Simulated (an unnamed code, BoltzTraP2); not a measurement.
**Carriers in GaN**

Aim: where do the bands of GaN have their extrema, how heavy are electrons and holes, and what Seebeck coefficient follows?

Main program and level: unnamed code; DFT LDA, scalar-relativistic, plane waves, PAW.

Most raw output is cut from this account.

## (1) The starting structure

Symmetry: Fm-3m, No. 225, cubic system. Conventional cell: a = 4.270 Å, b = 4.270 Å, c = 4.270 Å, α = 90.00°, β = 90.00°, γ = 90.00°. Nearest to Ga lie 6 N at 2.14 Å. Nearest to N lie 6 Ga at 2.14 Å. Farther neighbours and most contacts between anions are not listed.

## (2) A first look on a coarse mesh

A cheap first run: it tells metal from semiconductor and sets the mesh and the occupations of what follows.

Input file input.yaml:

```yaml
crystal:
  lattice:
    - [0.0, 2.135235, 2.135235]
    - [2.135235, 0.0, 2.135235]
    - [2.135235, 2.135235, 0.0]
  atoms:
    - { symbol: Ga, position: [0.0, 0.0, 0.0] }
    - { symbol: "N", position: [0.5, 0.5, 0.5] }
kpoints:
  mp_grid: { grid: [8, 8, 8] }
hamiltonian:
  xc: lda
scf:
  occupations: { method: gaussian, width: 0.1 }
output:
  forces: true
  stress: true
  eigenvalues: true
```

Started as:

```sh
$ dft run input.yaml --threads 2 --pin off --max-ram 5120MiB --backend cpu --events-out ev --progress --plain --runs-dir out
```

Run time: 0.33 s. Hardware: 2 threads of Intel Xeon 6975P-C (Granite Rapids), shared host; peak memory 0.31 GiB; 0.5 s of CPU time.

This step gave:

| Property | Result |
| --- | --- |
| free energy | -4081.1570 eV |
| energy at zero smearing | -4081.1568 eV |
| pressure | -13.63 GPa |
| energy per atom | -2040.5784 eV |
| volume per atom | 9.735 Å³ |
| VBM k | 0, 0.125, -0.25 |
| CBM k | 0, -0.5, -0.5 |
| gap on the ground-state mesh | 0.2219 eV |
| direct gap on the ground-state mesh | 2.418 eV |

The cell starts stretched (-13.6 GPa), and the mesh shows a gap of 0.22 eV.

## (3) Rough relaxation

The start is far from rest, so a rough relaxation on the coarse mesh comes first.

Changes to input.yaml since step 2:

```diff
@@ -18 +18,6 @@
   eigenvalues: true
+relax:
+  adjacent_minimum: "off"
+  f_tol: 0.05
+  max_steps: 80
+  cell: { stress_tol: 0.5 }
```

Elapsed: 1.3 s, on 2 threads; peak memory 0.34 GiB; 2.1 s of CPU time.

The steps of the relaxation:

```tsv
step	energy less that of the first step (eV)	largest force component (eV/Å)	pressure (GPa)	volume (Å³)
1	0.0000	0.0000	-13.63	19.47
2	-0.0508	0.0000	-5.01	18.68
3	-0.0589	0.0000	0.66	18.25
4	-0.0588	0.0000	0.01	18.29
5*	-0.0545	0.0000	-0.33	18.29
```

Relaxation steps marked * repeat the geometry before them on a plane-wave basis chosen anew for their cell, so energy and pressure can jump there.

The run keeps the 48 symmetry operations that it works with, so distortions that break them were not tested.

```tsv
conventional cell, symmetrised	before	after	change
a (Å)	4.270	4.183	-2.1 %
b (Å)	4.270	4.183	-2.1 %
c (Å)	4.270	4.183	-2.1 %
volume (Å³/atom)	9.74	9.15	-6.0 %
```

Final coordinates:

```cif
data_structure
_symmetry_space_group_name_H-M 'P 1'
_symmetry_Int_Tables_number 1
_cell_length_a 2.9575
_cell_length_b 2.9575
_cell_length_c 2.9575
_cell_angle_alpha 60.000
_cell_angle_beta 60.000
_cell_angle_gamma 60.000
_cell_volume 18.29
loop_
_atom_site_label
_atom_site_type_symbol
_atom_site_fract_x
_atom_site_fract_y
_atom_site_fract_z
_atom_site_occupancy
Ga1 Ga 0.00000 0.00000 0.00000 1
N2 N 0.50000 0.50000 0.50000 1
```

This step gave:

| Quantity | Value |
| --- | --- |
| free energy | -4081.2115 eV |
| pressure | -0.3281 GPa |
| energy per atom | -2040.6057 eV |
| volume per atom | 9.146 Å³ |
| gap on the ground-state mesh | 0.6109 eV |
| direct gap on the ground-state mesh | 3.206 eV |

The relaxation ends with a pressure of -0.33 GPa.

## (4) Relaxing the structure, k-mesh 12×12×12

Band edges move by tens of meV for each per cent of volume, so cell and ions are relaxed before anything is read from the bands.

Input file input.yaml:

```yaml
crystal:
  lattice:
    - [0.0, 2.0912994732, 2.0912994732]
    - [2.0912994732, 0.0, 2.0912994732]
    - [2.0912994732, 2.0912994732, 0.0]
  atoms:
    - { symbol: Ga, position: [0.0, 0.0, 0.0] }
    - { symbol: "N", position: [0.5, 0.5, 0.5] }
kpoints:
  mp_grid: { grid: [12, 12, 12] }
hamiltonian:
  xc: lda
scf:
  occupations: { method: gaussian, width: 0.02 }
output:
  forces: true
  stress: true
  eigenvalues: true
  write_density: true
  write_potential: true
  elf: true
  volumetric_format: npy
relax:
  adjacent_minimum: "off"
  f_tol: 0.005
  max_steps: 80
  cell: { stress_tol: 0.05 }
```

Wall time 1.7 s (2 threads); peak memory 0.36 GiB; 3 s of CPU time.

Little changed from the start: no atom moved by 0.005 Å and no cell edge by 0.1 %.

This step gave:

* free energy: -4081.2131 eV
* pressure: -0.008621 GPa
* energy per atom: -2040.6066 eV
* volume per atom: 9.136 Å³
* VBM k: 0, 0.1667, -0.1667
* gap on the ground-state mesh: 0.5987 eV
* direct gap on the ground-state mesh: 3.222 eV

Electrostatic potential energy in the ac plane of the conventional cell at fractional y = 0.000, with atoms of Ga and N within 0.2 Å of it. With pseudopotentials it is smooth inside the atoms' cores, unlike the true potential.

Values in eV, 14 rows by 14 columns, each cell a mean:
```
 -7  -9  -7   5   9 -11 -40 -44 -29   1  10  -1  -9  -8
 -9  -8  -1  10  13   6 -11 -17  -3  11  12   5  -6  -9
 -2   2   8  13  14  13   9   8  11  14  14  11   5  -1
  9  11  13  14  13  10   5   4   7  11  14  14  12  10
 -2   6  13  13   8  -1  -7  -8  -5   3  11  14  11   1
-36 -18   6  11   2  -8  -9  -8  -9  -5   7  11  -3 -29
-45 -36  -2   9  -2  -9  -7  -6  -8  -8   4   8 -17 -44
-44 -29   1  10  -1  -9  -8  -7  -9  -7   5   9 -11 -40
-17  -3  11  12   5  -6  -9  -9  -8  -1  10  13   6 -11
  8  11  14  14  11   5  -1  -2   2   8  13  14  13   9
  4   7  11  14  14  12  10   9  11  13  14  13  10   5
 -8  -5   3  11  14  11   1  -2   6  13  13   8  -1  -7
 -8  -9  -5   7  11  -3 -29 -36 -18   6  11   2  -8  -9
 -6  -8  -8   4   8 -17 -44 -45 -36  -2   9  -2  -9  -7
```
Columns run along a (4.2 Å; values clipped at the 3rd and 97th percentile), rows up along c (4.2 Å), edges of the conventional cell, whose origin can differ from the input's. Atoms in or near the plane, at fractional coordinates: Ga at (0.00, 0.00), Ga at (0.50, 0.50), N at (0.50, 0.00), N at (0.00, 0.50).

ELF in the ac plane of the conventional cell at fractional y = 0.000, with atoms of Ga and N within 0.2 Å of it. It is the smooth field of the valence electrons, not physical close to the nuclei.

Values, 14 rows by 14 columns, each cell a mean:
```
0.04 0.06 0.17 0.31 0.66 0.76 0.51 0.38 0.67 0.77 0.49 0.22 0.12 0.04
0.10 0.15 0.19 0.26 0.54 0.74 0.76 0.75 0.78 0.68 0.39 0.20 0.17 0.12
0.23 0.22 0.18 0.18 0.33 0.54 0.66 0.67 0.61 0.44 0.23 0.16 0.20 0.22
0.51 0.46 0.33 0.19 0.18 0.26 0.31 0.32 0.29 0.22 0.16 0.23 0.39 0.49
0.77 0.74 0.58 0.33 0.18 0.19 0.17 0.16 0.18 0.18 0.22 0.44 0.68 0.77
0.58 0.73 0.74 0.46 0.22 0.15 0.06 0.05 0.09 0.18 0.29 0.61 0.78 0.67
0.19 0.58 0.77 0.51 0.23 0.10 0.04 0.17 0.05 0.16 0.32 0.67 0.75 0.38
0.38 0.67 0.77 0.49 0.22 0.12 0.04 0.04 0.06 0.17 0.31 0.66 0.76 0.51
0.75 0.78 0.68 0.39 0.20 0.17 0.12 0.10 0.15 0.19 0.26 0.54 0.74 0.76
0.67 0.61 0.44 0.23 0.16 0.20 0.22 0.23 0.22 0.18 0.18 0.33 0.54 0.66
0.32 0.29 0.22 0.16 0.23 0.39 0.49 0.51 0.46 0.33 0.19 0.18 0.26 0.31
0.16 0.18 0.18 0.22 0.44 0.68 0.77 0.77 0.74 0.58 0.33 0.18 0.19 0.17
0.05 0.09 0.18 0.29 0.61 0.78 0.67 0.58 0.73 0.74 0.46 0.22 0.15 0.06
0.17 0.05 0.16 0.32 0.67 0.75 0.38 0.19 0.58 0.77 0.51 0.23 0.10 0.04
```
Columns run along a (4.2 Å), rows up along c (4.2 Å), edges of the conventional cell, whose origin can differ from the input's. Atoms in or near the plane, at fractional coordinates: Ga at (0.00, 0.00), Ga at (0.50, 0.50), N at (0.50, 0.00), N at (0.00, 0.50).

Valence density in the ac plane of the conventional cell at fractional y = 0.000, with atoms of Ga and N within 0.2 Å of it. It is the smooth field of the valence electrons, not physical close to the nuclei.

Ten steps, logarithmic in the rise over the least value, from '_' (0 e/Å³) to '@' (41 e/Å³), each cell a mean:
```
%%**::....--======::....==%%
++--..__..::----::..____::==
....______....::..________..
....________....__________..
::::..____..::--::______..::
==--::....--**##++::__..::==
====::....++%%@@##--..::--==
====::....==%%%%**::....--==
--::..____::==++--..__..::--
::..________......______....
..__________......________..
--::______..::::::..____..::
##++::__..::====--::....--**
@@##--..::--======::....++%%
```
Columns run along a (4.2 Å), rows up along c (4.2 Å), edges of the conventional cell, whose origin can differ from the input's. Atoms in or near the plane, at fractional coordinates: Ga at (0.00, 0.00), Ga at (0.50, 0.50), N at (0.50, 0.00), N at (0.00, 0.50).

## (5) Relaxation, k-mesh 14×14×14

input.yaml, the sections that differ from step 4:

```yaml
crystal:
  lattice:
    - [0.0, 2.0905020402, 2.0905020402]
    - [2.0905020402, 0.0, 2.0905020402]
    - [2.0905020402, 2.0905020402, 0.0]
  atoms:
    - { symbol: Ga, position: [0.0, 0.0, 0.0] }
    - { symbol: "N", position: [0.5, 0.5, 0.5] }
kpoints:
  mp_grid: { grid: [14, 14, 14] }
output:
  forces: true
  stress: true
  eigenvalues: true
# hamiltonian, scf, relax: as in step 4
```

Wall time 1.2 s (2 threads); peak memory 0.34 GiB; 2.2 s of CPU time.

Little changed from the start: no atom moved by 0.005 Å and no cell edge by 0.1 %.

This step gave:

| Quantity | Value |
| --- | --- |
| pressure | -0.004685 GPa |
| energy per atom | -2040.6065 eV |
| VBM k | 0, 0.1429, -0.2143 |
| gap on the ground-state mesh | 0.6011 eV |

Between step 4 and this run (k-mesh 14×14×14) the value for the gap on the ground-state mesh moves from 0.599 eV to 0.601 eV.

## (6) Tight relaxation

The runs that follow take small differences, which need a base closer to rest than an ordinary relaxation gives.

input.yaml, the sections that differ from step 5:

```yaml
scf:
  occupations: { method: fixed }
relax:
  adjacent_minimum: "off"
  f_tol: 0.001
  max_steps: 60
  cell: { stress_tol: 0.01 }
# crystal, kpoints, hamiltonian, output: as in step 5
```

Run time: 1.1 s. Hardware: 2 threads; peak memory 0.35 GiB; 2.1 s of CPU time.

Little changed from the start: no atom moved by 0.005 Å and no cell edge by 0.1 %.

Numbers from this step:

- pressure: -0.004683 GPa

## (7) Band mesh and path

Transport needs the bands over the whole zone. They are solved at fixed density on 24×24×24 points, with empty bands.

input.yaml, the sections that differ from step 6:

```yaml
kpoints:
  mp_grid: { grid: [14, 14, 14] }
  band_path:
    path:
      - [[0.0, 0.0, 0.0], [0.5, 0.0, 0.5], [0.625, 0.25, 0.625]]
      - [[0.375, 0.375, 0.75], [0.0, 0.0, 0.0], [0.5, 0.5, 0.5], [0.5, 0.25, 0.75], [0.5, 0.0, 0.5]]
    npoints: 8
scf:
  occupations: { method: gaussian, width: 0.01 }
  n_extra_bands: 8
output:
  eigenvalues: true
  boltztrap: { nscf_kmesh: [24, 24, 24] }
checkpoint:
  read: start.run
  write: ck
  compress: false
  write_wavefunctions: false
  write_every: 100000
# crystal, hamiltonian: as in step 6
# relax: removed
```

It took 1.9 s on 2 threads; peak memory 0.36 GiB; 3.5 s of CPU time.

The electronic bands at the labelled points (eV, zero at the Fermi level of the run; v1 is the highest filled band, c1 the lowest empty one):

```tsv
point	v3	v2	v1	c1
Γ	-0.86	-0.86	-0.86	2.36
halfway	-4.01	-2.21	-2.21	4.45
X	-7.73	-3.50	-3.50	0.30
halfway	-7.46	-4.66	-3.24	1.35
U	-6.71	-6.26	-2.52	2.92
jump to K	-6.71	-6.26	-2.52	2.92
halfway	-5.34	-2.88	-0.30	6.19
Γ	-0.86	-0.86	-0.86	2.36
halfway	-5.15	-0.70	-0.70	4.82
L	-8.82	-0.47	-0.47	4.51
halfway	-8.04	-3.48	-1.98	5.60
W	-5.88	-5.88	-5.11	4.92
halfway	-7.21	-4.49	-4.30	2.42
X	-7.73	-3.50	-3.50	0.30
```

On this path the gap is indirect, 0.60 eV, with the valence top between K and Γ and the conduction bottom at X. The least direct gap is 3.22 eV.

## (8) Search between mesh points

An extremum need not lie on a mesh point. Small steps around each candidate give slope and curvature, and a Newton step moves towards the true extremum.

input.yaml, the sections that differ from step 7:

```yaml
kpoints:
  mp_grid: { grid: [14, 14, 14] }
output:
  eigenvalues: true
  eigenstates:
    kpoints:
      - [0.0, 0.166666667, -0.166666667]
      - [0.0, 0.184708863, -0.148624471]
      - [0.018042196, 0.166666667, -0.148624471]
      - [0.018042196, 0.184708863, -0.166666667]
      - [0.012757759, 0.179424426, -0.141151149]
      - [-0.012757759, 0.179424426, -0.166666667]
      - [0.012757759, 0.192182185, -0.153908908]
      - [-0.012757759, 0.166666667, -0.153908908]
      - [0.025515518, 0.179424426, -0.153908908]
      - [0.0, 0.153908908, -0.153908908]
      - [0.0, 0.148624471, -0.184708863]
      - [-0.018042196, 0.166666667, -0.184708863]
      - [-0.018042196, 0.148624471, -0.166666667]
      - [-0.012757759, 0.153908908, -0.192182185]
      - [0.012757759, 0.153908908, -0.166666667]
      - [-0.012757759, 0.141151149, -0.179424426]
      - [0.012757759, 0.166666667, -0.179424426]
      - [-0.025515518, 0.153908908, -0.179424426]
      - [0.0, 0.179424426, -0.179424426]
# crystal, hamiltonian, scf, checkpoint: as in step 7
```

It took 0.79 s on 2 threads; peak memory 0.35 GiB; 1.4 s of CPU time.

## (9) Locating the extrema

input.yaml, the sections that differ from step 8:

```yaml
output:
  eigenvalues: true
  eigenstates:
    kpoints:
      - [0.0, 0.17748846, -0.17748846]
      - [0.0, 0.183502525, -0.171474395]
      - [0.006014065, 0.17748846, -0.171474395]
      - [0.006014065, 0.183502525, -0.17748846]
      - [0.004252586, 0.181741046, -0.168983287]
      - [-0.004252586, 0.181741046, -0.17748846]
      - [0.004252586, 0.185993633, -0.173235874]
      - [-0.004252586, 0.17748846, -0.173235874]
      - [0.008505173, 0.181741046, -0.173235874]
      - [0.0, 0.173235874, -0.173235874]
      - [0.0, 0.171474395, -0.183502525]
      - [-0.006014065, 0.17748846, -0.183502525]
      - [-0.006014065, 0.171474395, -0.17748846]
      - [-0.004252586, 0.173235874, -0.185993633]
      - [0.004252586, 0.173235874, -0.17748846]
      - [-0.004252586, 0.168983287, -0.181741046]
      - [0.004252586, 0.17748846, -0.181741046]
      - [-0.008505173, 0.173235874, -0.181741046]
      - [0.0, 0.181741046, -0.181741046]
# crystal, kpoints, hamiltonian, scf, checkpoint: as in step 8
```

It took 0.75 s on 2 threads; peak memory 0.34 GiB.

## (10) Effective masses

The curvature is taken from levels at small steps around each extremum, in 13 directions and at two step lengths.

input.yaml, the sections that differ from step 9:

```yaml
output:
  eigenvalues: true
  eigenstates:
    kpoints:
      - [0.0, -0.5, -0.5]
      - [0.0, -0.49733829, -0.49733829]
      - [0.00266171, -0.5, -0.49733829]
      - [0.00266171, -0.49733829, -0.5]
      - [0.001882113, -0.498117887, -0.496235774]
      - [-0.001882113, -0.498117887, -0.5]
      - [0.001882113, -0.496235774, -0.498117887]
      - [-0.001882113, -0.5, -0.498117887]
      [... 98 more points cut here ...]
# crystal, kpoints, hamiltonian, scf, checkpoint: as in step 9
```

The job ended after 0.97 s (2 threads; peak memory 0.35 GiB; 1.7 s of CPU time).

Numbers from this step:

| Property | Result |
| --- | --- |
| gap | 0.5919 eV |
| least direct gap at the extrema | 3.798 eV |

Principal masses from central differences at 0.008 and 0.03 1/Å; none where several bands meet, where no mass tensor could be fitted or where the gap at the point is too small for a parabola. Band extrema:

```tsv
band	point	k1	k2	k3	valleys in the zone	degeneracy	E - E_VBM (eV)	direct gap there (eV)	m1 (m_e)	m2 (m_e)	m3 (m_e)	DOS mass of one valley (m_e)	conductivity mass (m_e)	non-parabolicity (1/eV)
conduction	X	0	-0.5	-0.5	3	1	0.5919	3.798	0.182	0.182	0.48	0.252	0.23	-
valence	Γ-K 0.47	0	0.177	-0.177	12	1	0	6.265	0.28	1.05	4.5	1.1	0.631	-
```

Cartesian directions of the cell. Directional masses, by row:

```tsv
band	point	branch from the edge	offset from the edge (eV)	m along 100 (m_e)	m along 010 (m_e)	m along 001 (m_e)	m along 110 (m_e)	m along 101 (m_e)	m along 011 (m_e)	m along 111 (m_e)
conduction	X	1	0	0.48	0.182	0.182	0.264	0.264	0.182	0.23
valence	Γ-K 0.47	1	0	4.5	0.441	0.441	0.804	0.804	0.28	0.407
```

Band alignment, in eV, zero at the valence-band maximum:

```tsv
	energy (eV)
conduction X	0.59
valence Γ-K 0.47	0.00
```

The refined gap is 0.592 eV, 9 meV under the value on the ground-state mesh, which misses an extremum.

(Part 1 of 2 ends here.)

[Launcher and loader lines and one remark on files are left out of these logs.]

[Logs are printed without paths, hosts, clocks, repeated set-up lines and the standing remarks that a program may print on its own settings, such as how far it seeks lower states.]

[Hosts, paths, dates, database ids (printed as entryN), source tags and the programs' standing remarks are cut or masked in the printed files.]
